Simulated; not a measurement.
## Ac (Fm-3m, 1 atom in the cell): heat capacity C_V against temperature, fitted and tested on a withheld row

System: Ac (Fm-3m, 1 atom in the cell), 1 Ac in the cell. Cell as run: a = 3.755, b = 3.755, c = 3.755 Å, angles 60.0, 60.0, 60.0°, 1 atoms. From the study “Lattice dynamics of Ac (Fm-3m, 1 atom in the cell)”.

Method: DFT PBEsol, scalar-relativistic, plane waves, PAW. Settings shared by all rows: cutoff 590 eV, 16×16×16 k-mesh, 4×4×4 q-mesh, Methfessel-Paxton occupations, smearing width 0.2 eV. The volume was held at that of the database entry and not relaxed, so the modes belong to a cell under 3.81 GPa at this level. Spin-orbit coupling is left out, which can matter for the heavy elements here. These are harmonic frequencies at zero temperature: anharmonic shifts, linewidths and thermal expansion are left out.

Harmonic thermodynamic functions per atom, from the density of states. Interpolated from a 4×4×4 q mesh.

The table, with one value held back:

| temperature (K) | heat capacity C_V (J/mol-atom/K) |
| --- | --- |
| 0 | 0.00 |
| 50 | 20.12 |
| 100 | 23.59 |
| 200 | ? |
| 300 | 24.78 |
| 400 | 24.85 |

Choose a law, fit it, and give the withheld heat capacity C_V (temperature = 200 K).

**Law.** At high temperature the harmonic heat capacity approaches 3R as C_V = 3R (1 − Θ²/20T²), a straight line in 1/T², with Θ the second-moment Debye temperature. Only rows above 0.85 × 3R are used. In symbols, C_V = c0 + c1 (10⁴/T²), with heat capacity C_V in J/mol-atom/K.

**Fit.** Least squares on 3 rows: the means are 0.391203 for 10⁴/T² and 24.4067 for the value; the sums about the means are Sxx = 0.557132 and Sxy = -0.747477. So c1 = Sxy/Sxx = -1.3417 and c0 = 24.4067 − c1 × 0.391203 = 24.9315.

| temperature (K) | 10⁴/T² | computed | fit | computed − fit |
| --- | --- | --- | --- | --- |
| 100 | 1 | 23.59 | 23.590 | 0.000 |
| 300 | 0.11111 | 24.78 | 24.782 | -0.002 |
| 400 | 0.0625 | 24.85 | 24.848 | 0.002 |

The intercept, 24.93, stands against 3R = 24.94 J/(mol K). From the slope, Θ = √(−20 × 10⁴ c1 / c0) = 104 K. The 1/T⁴ term that the line leaves out flattens the slope, so this Θ is somewhat low.

**Prediction.** At temperature = 200 K, 10⁴/T² = 0.25, so the law predicts 24.596 J/mol-atom/K. The computed value is 24.59 J/mol-atom/K, within one unit of its last digit of the prediction. The row lies between fitted rows, so this is an interpolation.

Run time: 7 min on 4 threads of Arm Neoverse V2, shared host (DFPT phonons, PBEsol, Ac, 1 atom, k-mesh 16×16×16, cutoff 590 eV, q-mesh 4×4×4).

[Hosts, paths, dates, database ids (printed as entryN), source tags and the programs' standing remarks are cut or masked in the printed files.]
